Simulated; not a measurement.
# CrTe: parallel and opposed starts, part 2 of 2

Wanted: the moments of CrTe and the energy of each order that was tried.

Plane-wave spin-polarised DFT; first run at PBE with U = 3.5 eV on Cr d; each input names its own settings.

So far, largest site moment (μB): step 2 (start 1: ferro ++) 3.87; step 3 (run 2 (antiferro +−)) 3.82; step 4 (order 3, typed as antiferro q=(0,0,1/2) +−+−) 3.85; step 5 (run 4 (antiferro q=(0,1/2,0) +−−+)) 3.82.

## Step 6: Order 5, typed as antiferro q=(0,1/2,0) +−+−

Level of this step: PBE with U = 3.5 eV on Cr d; plane-wave spin-polarised DFT, collinear, PAW, self-consistent single point; PAW set soft_1.

The density is converged from the given moments; the state reached depends on that start.

To compare like with like, the orbital state of the lowest run so far is carried over.

This order needs a doubled cell of 8 atoms.

Input file input.yaml:

```yaml
crystal:
  lattice:
    - [3.981, 0.0, 0.0]
    - [-3.981, 6.895294265, 0.0]
    - [0.0, 0.0, 6.211]
  atoms:
    - { symbol: Cr, position: [0.0, 0.0, 0.0], spin: 3.0 }
    - { symbol: Cr, position: [0.0, 0.5, 0.0], spin: -3.0 }
    - { symbol: Cr, position: [0.0, 0.0, 0.5], spin: 3.0 }
    - { symbol: Cr, position: [0.0, 0.5, 0.5], spin: -3.0 }
    - { symbol: Te, position: [0.3333333333, 0.3333333334, 0.25] }
    - { symbol: Te, position: [0.3333333333, 0.8333333333, 0.25] }
    - { symbol: Te, position: [0.6666666667, 0.1666666666, 0.75] }
    - { symbol: Te, position: [0.6666666667, 0.6666666666, 0.75] }
magnetization:
  spin_polarized: true
kpoints:
  mp_grid: { grid: [8, 4, 4] }
hamiltonian:
  xc: pbe
  hubbard:
    occupation_matrices:
      a0_more:
        matrix:
          - [0.9771, 0.0, 0.0, 0.0, 0.0]
          - [0.0, 0.8889, 0.0, 0.0, -0.0666]
          - [0.0, 0.0, 0.8889, -0.0666, 0.0]
          - [0.0, 0.0, -0.0666, 0.9352, 0.0]
          - [0.0, -0.0666, 0.0, 0.0, 0.9352]
      a0_less:
        matrix:
          - [0.0431, 0.0, 0.0, 0.0, 0.0]
          - [0.0, 0.102, 0.0, 0.0, 0.0493]
          - [0.0, 0.0, 0.102, 0.0493, 0.0]
          - [0.0, 0.0, 0.0493, 0.0688, 0.0]
          - [0.0, 0.0493, 0.0, 0.0, 0.0688]
      a1_more:
        matrix:
          - [0.9771, 0.0, 0.0, 0.0, 0.0]
          - [0.0, 0.8889, 0.0, 0.0, 0.0666]
          - [0.0, 0.0, 0.8889, 0.0666, 0.0]
          - [0.0, 0.0, 0.0666, 0.9352, 0.0]
          - [0.0, 0.0666, 0.0, 0.0, 0.9352]
      a1_less:
        matrix:
          - [0.0431, 0.0, 0.0, 0.0, 0.0]
          - [0.0, 0.102, 0.0, 0.0, -0.0493]
          - [0.0, 0.0, 0.102, -0.0493, 0.0]
          - [0.0, 0.0, -0.0493, 0.0688, 0.0]
          - [0.0, -0.0493, 0.0, 0.0, 0.0688]
    sites:
      - { site: 0, l: d, u_eff: 3.5, starting_ns: [{ spin: up, occupation_matrix: a0_more }, { spin: down, occupation_matrix: a0_less }] }
      - { site: 1, l: d, u_eff: 3.5, starting_ns: [{ spin: up, occupation_matrix: a0_less }, { spin: down, occupation_matrix: a0_more }] }
      - { site: 2, l: d, u_eff: 3.5, starting_ns: [{ spin: up, occupation_matrix: a1_more }, { spin: down, occupation_matrix: a1_less }] }
      - { site: 3, l: d, u_eff: 3.5, starting_ns: [{ spin: up, occupation_matrix: a1_less }, { spin: down, occupation_matrix: a1_more }] }
    projectors: ortho-atomic
  pseudopotentials: { kind: paw, paw: { folder: soft_1 } }
scf:
  occupations: { method: fermi_dirac, width: 0.05 }
  lower_state_search: "off"
checkpoint:
  write: ground.run
  compress: false
  write_wavefunctions: false
  write_every: 100000
```

Command:

```sh
$ dft run input.yaml --threads 4 --pin off --max-ram 8192MiB --backend cpu --events-out ev --progress --plain --runs-dir out
```

Numbers of over 12 decimals in the logs are rounded to 6 here.

Log:

```text
[...]
Crystal: 8 atoms, lattice volume = 170.493 Å³
Basis set: ecut = 420 eV, 3351 PW (Γ)
Bands: 80, of which v1, the nominal top of the filled ones, is band 60 counted from 1 (59 counted from 0)
Symmetry: 8 space group operations
[...]
k-points: 39 of 128
[...]
Starting moments: Σ|m| = 12 μB on 4 of 8 sites
[...]
Free energy (F): -41424.552141 eV
[...]
Internal energy: -41424.514348 eV  (E = F + TS)
E sigma→0 (E₀):  -41424.533244 eV
Entropy (-TS):   -0.037792 eV (-4.724 meV/atom)
Fermi energy:    13.147230 eV
[...]
--- Specified on-site occupations, and those of the state reported ---
  electrons in the specified blocks: 20.0400 specified, 20.0192 found
[...]
Occupation matrices written to <dir>
[key lines of the parts left out:]
SCF converged after 15 iterations
Magnetization: -0.0000 μB (60.0000 up, 60.0000 down)
```

Wall time 52 s (4 threads of Arm Neoverse N1, shared host); peak memory 1.4 GiB; 3.4 min of CPU time.

The run ends antiferromagnetic, with moments up to 3.81 μB, 103 meV an atom above the first run in free energy.

## Step 7: The states side by side

Lowest of the starts tried; no proof of the ground state. Ranking, by row:

| typed order | final state | order kept | energy over the lowest (meV an atom) | energy (meV a magnetic atom) | largest moment (μB) | net moment (μB a cell) | atoms |
| --- | --- | --- | --- | --- | --- | --- | --- |
| ferro ++ | ferromagnetic | yes | 0 | 0 | 3.874 | 8 | 4 |
| antiferro q=(0,0,1/2) +-+- | antiferromagnetic | yes | 67.91 | 135.8 | 3.847 | 0 | 8 |
| antiferro q=(0,1/2,0) +--+ | antiferromagnetic | yes | 69.05 | 138.1 | 3.822 | 0 | 8 |
| antiferro q=(0,1/2,0) +-+- | antiferromagnetic | yes | 103.5 | 207 | 3.813 | 0 | 8 |
| antiferro +- | antiferromagnetic | yes | 144.8 | 289.7 | 3.819 | 0 | 4 |

## Step 8: Do the couplings give these energies?

Couplings from a run on the lowest state (constrained moments), the nearest shells, then any above a tenth of the largest J:

| pair | distance (Å) | mean J (meV) | range within the shell (meV) |
| --- | --- | --- | --- |
| Cr–Cr | 3.11 | -12.9 | 0 |
| Cr–Cr | 3.98 | 2.88 | 0 |
| Cr–Cr | 5.05 | 5.77 | 0 |
| Cr–Cr | 6.21 | 1.20 | 0 |
| Cr–Cr | 6.90 | 0.111 | 0 |
| Cr–Cr | 7.38 | 0.936 | 0 |
| Cr–Cr | 7.56 | 0.478 | 0 |
| Cr–Cr | 7.96 | 0.264 | 0 |
| Cr–Cr | 9.28 | 0.891 | 1.5 |

With E = −Σ J e·e over ordered pairs, summed pair by pair out to 11.59 Å, the orders cost (meV a magnetic atom):

| typed order | self-consistent | from the couplings |
| --- | --- | --- |
| ferro ++ | 0.0 | 0.0 |
| antiferro q=(0,0,1/2) +-+- | 135.8 | 107.6 |
| antiferro q=(0,1/2,0) +--+ | 138.1 | 57.3 |
| antiferro q=(0,1/2,0) +-+- | 207.0 | 154.9 |
| antiferro +- | 289.7 | 106.2 |

## Step 9: Summary of results

```
lowest state found                : ferromagnetic (typed ferro ++)
largest site moment in that state : 3.87 μB
net moment a cell in that state   : 8 μB
next state                        : antiferromagnetic, 136 meV a magnetic atom higher
```

In words: Of the runs that finished, the ferromagnetic state from the start «ferro ++» lies lowest, with moments up to 3.87 μB, 136 meV a magnetic atom below the next, an antiferromagnetic state. The moments on Cr change by no more than 2 % between the orders, so they keep their size. The couplings rank the orders otherwise than the self-consistent runs; why was not tested.

Caveats: Only free energies at a smearing of 0.05 eV are compared; with states at the Fermi level the differences shift at zero width. Only 5 distinct end states were reached, which is no proof of the ground state: further patterns and wavevectors are not in the ranking. Computed site moments are spin alone, and a bulk measurement is set against the net moment of the parallel state; measured ones hold the orbital part as well. The cell is a database entry; whether it is the phase that this substance takes at low temperature was not checked, so the results belong to this structure alone. This state has no gap, for one spin at least. Whether the real crystal is a metal was not checked: correlation or a distortion that this level or cell lacks can open a gap in such compounds, and a U can create order in a metal.

Comparison with the measured values:

```
                                     quantity  measured  PBE with U = 3.5 eV on Cr d
moment (net of the parallel state, a Cr) (μB)       2.3               4.00 (+73.9 %)
```

Measured values from pmc:8478980 (2021).

Verdict: The moment is off by +73.9 %. No cell relaxation is part of this session.

[Logs and program files are shortened in this print: banners, set-up blocks, solver, clock and traceback lines can be left out without a mark of their own.]

[Logs are printed without paths, hosts, clocks, repeated set-up lines and the standing remarks that a program may print on its own settings, such as how far it seeks lower states.]

[Hosts, paths, dates, database ids (printed as entryN), source tags and the programs' standing remarks are cut or masked in the printed files.]

[Where a cell is said to come from a database of computed structures, the database is the Materials Project.]
